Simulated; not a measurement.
# Bands by layer and vacuum level of the (100) face of wurtzite AlN (8-atom slab), part 2 of 3

Aim: the bands that angle-resolved photoemission would see on the (100) face of wurtzite AlN (8-atom slab), and the vacuum level.

DFT, PBEsol, plane-wave PAW, scalar-relativistic; PAW set soft_1.

So far, gap on the k-mesh (eV): step 2 (relaxation) 2.61.

## (3) Bands by layer

This is the main run. States are solved along the surface zone's path and weighed by where they lie along the normal, since photoemission sees the top layers.

Contents of input.yaml:

```yaml
crystal:
  lattice:
    - [3.113, 0.0, 0.0]
    - [0.0, 4.981, 0.0]
    - [0.0, 0.0, 16.594582776]
  atoms:
    - { symbol: Al, position: [1.0, 0.4786327791, 0.5889943427] }
    - { symbol: "N", position: [1.0, 0.1272634117, 0.6059054128] }
    - { symbol: Al, position: [0.5, 0.0050299498, 0.5636989767] }
    - { symbol: "N", position: [0.5, 0.6290738595, 0.5544332401] }
    - { symbol: Al, position: [0.5, 0.5050299498, 0.4363010233] }
    - { symbol: "N", position: [0.5, 0.1290738595, 0.4455667599] }
    - { symbol: Al, position: [1.0, -0.0213672209, 0.4110056573] }
    - { symbol: "N", position: [1.0, 0.6272634117, 0.3940945872] }
kpoints:
  mp_grid: { grid: [8, 6, 1] }
scf:
  occupations: { method: fermi_dirac, width: 0.02 }
  n_extra_bands: 8
hamiltonian:
  xc: pbesol
  pseudopotentials: { kind: paw, paw: { folder: soft_1 }, xc_functional: pbe }
output:
  forces: true
  write_potential: true
  volumetric_format: []
  dos:
    projected: true
    de: 0.05
    e_range: [-30, 12]
    method: { smearing: { sigma: 0.12, scheme: gaussian } }
  eigenstates:
    kpoints:
      - [0.5, 0.0, 0.0]
      - [0.46428571, 0.0, 0.0]
      - [0.42857143, 0.0, 0.0]
      - [0.39285714, 0.0, 0.0]
      - [0.35714286, 0.0, 0.0]
      - [0.32142857, 0.0, 0.0]
      # [... 40 more points ...]
      - [0.5, 0.1, 0.0]
      - [0.5, 0.05, 0.0]
    e_range: [-8.0, 6.0]
    unfold:
      supercell_matrix: [[1, 0, 0], [0, 1, 0], [0, 0, 1]]
      layers: { axis: 3, edges: [0.165887, 0.458075, 0.541925, 0.56398, 0.846947] }
```

The run is started by

```sh
> dft run input.yaml --threads 4 --pin off --max-ram 11264MiB --backend cpu --events-out ev --progress --plain --runs-dir out
```

Numbers of over 12 decimals in the logs are rounded to 6 here.

What it wrote:

```text
[...]
Crystal: 8 atoms, lattice volume = 257.313 Å³
Basis set: ecut = 420 eV, 5045 PW (Γ), exchange–correlation on 48×72×240 points (8 copies of the dense FFT grid, shifted against one another)
Bands: 24, of which v1, the nominal top of the filled ones, is band 16 counted from 1 (15 counted from 0)
Symmetry: 4 space group operations
[...]
k-points: 20 of 48 (time reversal used)
[...]
SCF iter   1: F=—  HF=-3631.954512 eV  |F-HF|=—  |Δ(HF+E_count)|=         —  Δρ=1.05e-1  dr2=3.84e1  ethr=3.10e-3  ⟨swp⟩=9.4  Hψ=3222  notcnv=0
[...]
SCF iter  10: F=-3619.651158 eV  HF=-3619.651158 eV  |F-HF|=1.29e-9  |Δ(HF+E_count)|=   5.68e-9  Δρ=8.80e-7  dr2=2.26e-9  ethr=3.13e-10  ⟨swp⟩=22.4  Hψ=5140  notcnv=0
SCF 1 converged in 10 iterations: F = -3619.651158 eV  dr2 = 2.26e-9
[...]
NSCF: frozen V_eff on 48 k-points
[...]
SCF converged after 10 iterations
Free energy (F): -3619.651158 eV
[...]
Internal energy: -3619.651158 eV  (E = F + TS)
E sigma→0 (E₀):  -3619.651158 eV
Fermi energy:    -0.225395 eV
[...]
--- Forces (eV/Å), atoms counted from 1 ---
  atom   1  Al     0.00000000     0.00103246    -0.00128671
  atom   2  N      0.00000000     0.00173021    -0.00019560
  atom   3  Al     0.00000000    -0.00186702    -0.00948407
  atom   4  N     -0.00000000    -0.00090300     0.01070312
  atom   5  Al     0.00000000    -0.00186702     0.00948407
  atom   6  N     -0.00000000    -0.00090300    -0.01070312
  atom   7  Al     0.00000000     0.00103246     0.00128671
  atom   8  N      0.00000000     0.00173021     0.00019560
  max |Σ_I F_I| component: 1.47e-5 eV/Å
--- Band table (eV; the first three rows and the last of 20) ---
  k-point 0: bands = [... 12 lower, -2.2782, -2.1330, -1.9952, -1.6365, 1.0630, 2.3861, 4.0209, 4.2210, ... 4 higher]
  k-point 1: bands = [... 12 lower, -2.3348, -2.2130, -2.0495, -1.6183, 1.4091, 2.4142, 3.9326, 4.1498, ... 4 higher]
  k-point 2: bands = [... 12 lower, -2.3855, -2.1851, -2.1426, -1.7137, 1.9623, 2.3879, 3.9183, 4.2525, ... 4 higher]
  k-point 19: bands = [... 12 lower, -2.9710, -2.9710, -1.7320, -1.7320, 2.7787, 2.7787, 4.4473, 4.4473, ... 4 higher]
```

The job ended after 20 s (4 threads of Intel Xeon at 2.50GHz (Skylake/Cascade Lake), shared host; peak memory 0.62 GiB).

Numbers from this step:

```
free energy                                    : -3619.6512 eV
Fermi energy                                   : -0.2254 eV
zero of energy                                 : valence-band maximum
share of occupied states in no projected shell : 0.0095 of the occupied states in the window
ionisation potential, upper face               : 5.766 eV
ionisation potential, lower face               : 5.766 eV
gap on the path                                : 2.590 eV
```

A(k,E), total over k along the path and E. Zero: valence-band maximum.

Ten even steps from '_' (0.04 eV⁻¹) to '@' (5.21 eV⁻¹), each cell a mean:
```
::::::::----==++====++++++++++******++==::::**######%%##--::
::::::::::::==++****++====++++==--..__..--==------::..__::::
::......______________....________________________........::
::------..__________________________..--========--::......::
......::==--::::::::::::::--==++++++==::........::::::::::..
__________::::________::::..________________________________
______________::::::::______________________________________
____________________________________________________________
____________________________________________________________
____________________________________________________________
__________..________________________________________________
====++++==----==++++++======++++++++++++++++++++++++++======
::....::--==**@@%%%%%%##%%##****++::::::::::............::::
::--++++++****--======++--------**@@@@****##@@@@%%%%##==::::
++----..::::..--::::----****%%##::....------==****====##**++
====::::....--------::::::==....==++--==++++--..::====::--==
::::==--======::::::::==::__--====::::::..__________..--::::
==--==####++::......::..::::::....====________________..====
++****::----------::______..::::----++**..__________..::::==
::::--==::______....::--====----::::::++%%**--::::--==++==--
::::..__..::::......::::________________..==##%%####++--::::
______________......__________________________....__________
```
Columns: k along the path (Å⁻¹) from 0 to 3.28 (not evenly spaced); rows upwards: E (eV) from -6.38 to 6.53.

A(k,E), top over k along the path and E. Zero: valence-band maximum.

Ten even steps from '_' (0.01 eV⁻¹) to '@' (1.93 eV⁻¹), each cell a mean:
```
::::::::::::------------====++**++--::::..::++##****##**--::
............::--======--::--::::..____..::------::::..__....
::....________________....________________________....::::::
::--==--..__________________________..--========--::....::::
......--==----------------==++****++==--........::::::::::..
__________::::________::--::..______________________________
____________..::::::::______________________________________
____________________________________________________________
____________________________________________________________
____________________________________________________________
__________..________________________________________________
====++++==----==++++++======++++++++++++++++++++++++++++====
::....::--==**@@@@@@@@%%@@%%####++::..::::::......____..::::
::--==++++####==----====--------**@@@@**++**%%%%####**--::..
==----..::::..........::====++++..__..::::::--==++====##**++
==--::::......::::::....::--..__::------====::....----::--==
..::==--------......::--..__::----......______________::....
------++++==::..__..::..::::......--::__________________----
--====....::::----::______......::::--==..__________..::::--
......::..________....::--::::::......--**++::::::--------::
....______......____....__________________--++**++==--......
________________..__________________________________________
```
Columns: k along the path (Å⁻¹) from 0 to 3.28 (not evenly spaced); rows upwards: E (eV) from -6.38 to 6.53.

A(k,E), middle over k along the path and E. Zero: valence-band maximum.

Ten even steps from '0' (0.01 eV⁻¹) to '9' (1.19 eV⁻¹), each cell a mean:
```
234431244443223379963256668732
444344555555689962134422211034
111210000012210000000000000011
221100000000000000012344210012
111111000000011111111111233321
000000000001100000000000000000
000000011110000000000000000000
000000000000000000000000000000
000000000000000000000000000000
000000000000000000000000000000
000000000000000000000000000000
122222222222222222222222222211
210112333332211110111100000012
234433212223222234444577666432
211110122223567620022357752332
321101344422231145445642356333
333246643444203432221000001433
324885210122332114400000000144
577344443210023445672000001124
224630011234665543359632223553
331013321232000000001578776433
000000012100000000000001100000
```
Columns: k along the path (Å⁻¹) from 0 to 3.28 (not evenly spaced); rows upwards: E (eV) from -6.38 to 6.53.

Peaks of A(k,E) at the labelled points: for each region the eleven nearest the zero at most, each over 6 % of that point's highest, and the highest may be left out; weight and spread sum the levels within three half widths or 0.3 eV, so near peaks share levels. Peaks of the spectral function, the first 40 of 118 rows:

```
point  weight on  E (eV)  A (1/eV)  weight near the peak  rms spread of levels (eV)
    X      total   -4.63     5.125                     2                      0.055
    X      total   -4.03     4.203                     2                      0.091
    X      total   -3.87     4.155                     2                      0.091
    X      total   -2.89     3.506                     1                          0
    X      total   -2.39     4.252                     2                      0.099
    X      total   -2.21     4.661                     3                      0.159
    X      total   -2.03     4.244                     2                      0.095
    X      total   -1.15     3.406                     1                          0
    X      total   -0.53     3.504                     1                          0
    X      total   -0.15      3.46                     1                          0
    X      total    4.25     3.301                     1                          0
    X        top   -4.59     1.544                 0.571                      0.052
    X        top   -3.85     1.478                 0.569                      0.082
    X        top   -2.89     1.014                 0.283                          0
    X        top   -2.41     1.612                 0.631                      0.094
    X        top   -2.21     1.305                 1.089                      0.174
    X        top   -2.03     1.725                  0.67                      0.089
    X        top   -1.15     1.039                   0.3                          0
    X        top   -0.53     1.337                 0.383                          0
    X        top   -0.15     1.365                 0.397                          0
    X        top    4.25     1.143                 0.345                          0
    X        top    4.87      1.42                 0.432                          0
    X     middle   -5.45      1.07                 0.327                          0
    X     middle   -4.65     1.128                 0.424                      0.054
    X     middle   -4.03     1.215                  0.43                      0.073
    X     middle   -2.89     1.252                 0.382                          0
    X     middle   -2.21     0.709                 0.286                      0.108
    X     middle   -1.15     1.109                 0.341                          0
    X     middle   -0.53     0.388                 0.106                          0
    X     middle   -0.15     0.298                 0.081                          0
    X     middle    4.25     0.765                 0.235                          0
    X     middle    4.87     0.354                 0.098                          0
    X     middle    5.69     1.315                 0.408                          0
    Γ      total   -4.61     3.382                     1                          0
    Γ      total   -4.15     3.391                     1                          0
    Γ      total   -2.89     3.388                     1                          0
    Γ      total   -2.41      3.47                     1                          0
    Γ      total   -1.75     3.591                     1                          0
    Γ      total   -1.35     3.695                     1                          0
    Γ      total   -0.71     7.848                     4                      0.121
```

The DOS has structure finer than the step of the table below, so its rows give means over 1 eV, whole bins alone (the curve runs from -16.8 to 6.85 eV). Peaks (eV: height): total -12.2: 8.53, -1.2: 7.82, -0.1: 9.07, 4.1: 6.70; N 2p -2.8: 4.12, -1.7: 4.46, -1.2: 6.59, -0.1: 7.91; Al 3p -12.2: 2.21, 4.1: 3.99, 6.0: 2.42, 6.4: 2.21; N 2s -13.8: 2.39, -12.2: 5.82, 6.0: 0.767; Al 3s -13.8: 0.484, -5.3: 0.667, -4.9: 0.686, 4.0: 0.859.

Table of DOS by E, zero at the valence-band maximum; means over each step; values in states/eV/cell:

```
E (eV)    total     N 2p    Al 3p     N 2s    Al 3s
   -16        0        0        0        0        0
   -15    0.668  0.00719    0.148    0.336    0.175
   -14     2.34   0.0233    0.641     1.38    0.282
   -13     2.42   0.0343    0.598     1.58    0.195
   -12     2.58   0.0374    0.664     1.75    0.117
   -11        0        0        0        0        0
   -10        0        0        0        0        0
    -9        0        0        0        0        0
    -8        0        0        0        0        0
    -7        0        0        0        0        0
    -6    0.538    0.333   0.0935   0.0168   0.0916
    -5     4.14     2.66    0.679    0.168    0.605
    -4     2.74     1.84    0.432    0.133    0.314
    -3     3.50     2.55    0.603    0.102    0.205
    -2     4.22     3.38    0.575   0.0582    0.156
    -1     5.30     4.51    0.580   0.0434   0.0878
     0     3.56     3.08    0.302   0.0771   0.0214
     1        0        0        0        0        0
     2  0.00648   2.6e-4  0.00108  0.00155  0.00314
     3    0.402   0.0419    0.132   0.0740    0.125
     4     2.99    0.451     1.81    0.178    0.393
     5    0.806    0.112    0.464   0.0399    0.113
     6     4.71    0.639     1.82    0.517    0.355
```

Sums over each group's atoms; a table of it gives point samples, which can step over narrow peaks. Table of DOS of the group by E, zero at the valence-band maximum; 7 of 16 lines; values in states/eV:

| E (eV) | layer 2: N 2p | layer 3: N 2p | layer 1: N 2p | other layers: N 2p | layer 1: N 2s | other layers: N 2s | layer 2: Al 3p |
| --- | --- | --- | --- | --- | --- | --- | --- |
| -16 | 0 | 0 | 0 | 0 | 0 | 0 | 0 |
| -15 | 7.4e-4 | 7.4e-4 | 0.00275 | 0.00275 | 0.0392 | 0.0392 | 0.0275 |
| -14 | 0.00486 | 0.00486 | 0.00655 | 0.00655 | 0.0413 | 0.0413 | 0.152 |
| -13 | 0.00645 | 0.00645 | 0.00720 | 0.00720 | 0.289 | 0.289 | 0.0834 |
| -12 | 8.8e-4 | 8.8e-4 | 0.00389 | 0.00389 | 0.243 | 0.243 | 0.0697 |
| -11 | 0 | 0 | 0 | 0 | 0 | 0 | 0 |
| -10 | 0 | 0 | 0 | 0 | 0 | 0 | 0 |
| -9 | 0 | 0 | 0 | 0 | 0 | 0 | 0 |
| -8 | 0 | 0 | 0 | 0 | 0 | 0 | 0 |
| -7 | 0 | 0 | 0 | 0 | 0 | 0 | 0 |
| -6 | 0.0190 | 0.0190 | 0.00671 | 0.00671 | 2.7e-4 | 2.7e-4 | 0.00618 |
| -5 | 0.984 | 0.984 | 0.400 | 0.400 | 0.0483 | 0.0483 | 0.148 |
| -4 | 0.403 | 0.403 | 0.204 | 0.204 | 0.0136 | 0.0136 | 0.0776 |
| -3 | 0.959 | 0.959 | 0.425 | 0.425 | 0.0260 | 0.0260 | 0.195 |
| -2 | 0.600 | 0.600 | 0.967 | 0.967 | 0.00641 | 0.00641 | 0.181 |
| -1 | 0.786 | 0.786 | 1.32 | 1.32 | 0.00644 | 0.00644 | 0.120 |
| 0 | 0.413 | 0.413 | 1.54 | 1.54 | 0.0293 | 0.0293 | 0.0394 |
| 1 | 0 | 0 | 0 | 0 | 0 | 0 | 0 |
| 2 | 0 | 0 | 0 | 0 | 0 | 0 | 0 |
| 3 | 0.0179 | 0.0179 | 0.00947 | 0.00947 | 0.0208 | 0.0208 | 0.0137 |
| 4 | 0.307 | 0.307 | 0.234 | 0.234 | 0.109 | 0.109 | 0.264 |
| 5 | 0.00243 | 0.00243 | 0.0163 | 0.0163 | 0.00102 | 0.00102 | 0.00101 |
| 6 | 0.161 | 0.161 | 0.256 | 0.256 | 0.0840 | 0.0840 | 0.524 |

This run's widths, added to any smearing of the DOS itself: Gaussian 0.45 eV, Lorentzian 0.2 eV plus 0.08 an eV of depth. Table of intensity by binding energy, zero at the valence-band maximum; values in % of the maximum within 13 eV:

```csv
binding energy (eV),21.2 eV,40.8 eV,1486.7 eV,9251.7 eV
-1,3.97,4.06,1.20,1.09
0,71.5,72.6,12.4,8.16
1,91.8,91.9,14.7,10.7
2,69.1,69.1,16.4,15.5
3,53.6,54.0,20.1,21.5
4,39.5,40.6,23.9,29.1
5,45.1,46.3,31.0,39.8
6,12.1,12.6,9.45,12.1
7,2.83,3.20,3.62,4.12
8,1.37,1.86,3.56,3.78
9,0.839,1.60,4.89,5.03
10,0.576,1.97,8.50,8.59
11,0.423,3.89,20.6,20.6
12,-,13.3,76.1,75.6
13,-,15.6,92.2,92.9
14,-,11.5,70.3,72.5
15,-,5.43,33.5,35.7
16,-,2.04,12.0,12.7
```

Maxima picked by a test of local sharpness, so broad peaks and shoulders can be missing; peaks within 0.45 eV of a curve's cut are left out. Valence peaks, by row:

| photon energy (eV) | binding energy (eV) | height (% of the maximum within 13 eV) | main shell | its share (%) |
| --- | --- | --- | --- | --- |
| 21.2 | 4.725 | 48.39 | N 2p | 98.4 |
| 21.2 | 1.275 | 100 | N 2p | 99.7 |
| 21.2 | 0.2747 | 94.95 | N 2p | 99.84 |
| 40.8 | 12.52 | 17.24 | N 2s | 87.36 |
| 40.8 | 4.725 | 49.7 | N 2p | 92.42 |
| 40.8 | 1.275 | 100 | N 2p | 98.14 |
| 40.8 | 0.2747 | 96.31 | N 2p | 98.05 |
| 1487 | 12.52 | 100 | N 2s | 92.26 |
| 1487 | 4.775 | 32.46 | Al 3s | 53.53 |
| 1487 | 1.375 | 17.5 | N 2p | 37.47 |
| 1487 | 0.2247 | 16.24 | N 2s | 42.63 |
| 9252 | 12.57 | 100 | N 2s | 88.83 |
| 9252 | 4.825 | 41.14 | Al 3s | 74.51 |
| 9252 | 0.2247 | 10.61 | N 2s | 62.89 |

From the valence-band maximum. Planar mean, electrostatic potential against z:

| z (Å) | planar mean, electrostatic potential (eV) |
| --- | --- |
| 0.0 | 5.77 |
| 0.5 | 5.77 |
| 1.0 | 5.77 |
| 1.5 | 5.77 |
| 2.0 | 5.77 |
| 2.5 | 5.77 |
| 3.0 | 5.77 |
| 3.5 | 5.76 |
| 4.0 | 5.75 |
| 4.5 | 5.70 |
| 5.0 | 5.50 |
| 5.5 | 4.64 |
| 6.0 | 0.575 |
| 6.5 | -5.95 |
| 7.0 | -6.93 |
| 7.5 | -6.30 |
| 8.0 | -0.364 |
| 8.5 | 0.594 |
| 9.0 | -5.58 |
| 9.5 | -6.94 |
| 10.0 | -6.34 |
| 10.5 | -0.886 |
| 11.0 | 4.28 |
| 11.5 | 5.42 |
| 12.0 | 5.68 |
| 12.5 | 5.75 |
| 13.0 | 5.76 |
| 13.5 | 5.76 |
| 14.0 | 5.77 |
| 14.5 | 5.77 |
| 15.0 | 5.77 |
| 15.5 | 5.77 |
| 16.0 | 5.77 |

[end of part 2 of 3]

[Logs are printed without paths, hosts, clocks, repeated set-up lines and the standing remarks that a program may print on its own settings, such as how far it seeks lower states.]

[Hosts, paths, dates, database ids (printed as entryN), source tags and the programs' standing remarks are cut or masked in the printed files.]

[Maps of the electrostatic potential energy from the program leave out the sawtooth potential of an applied field or a dipole correction, so their vacuum need not be flat; work functions include it.]
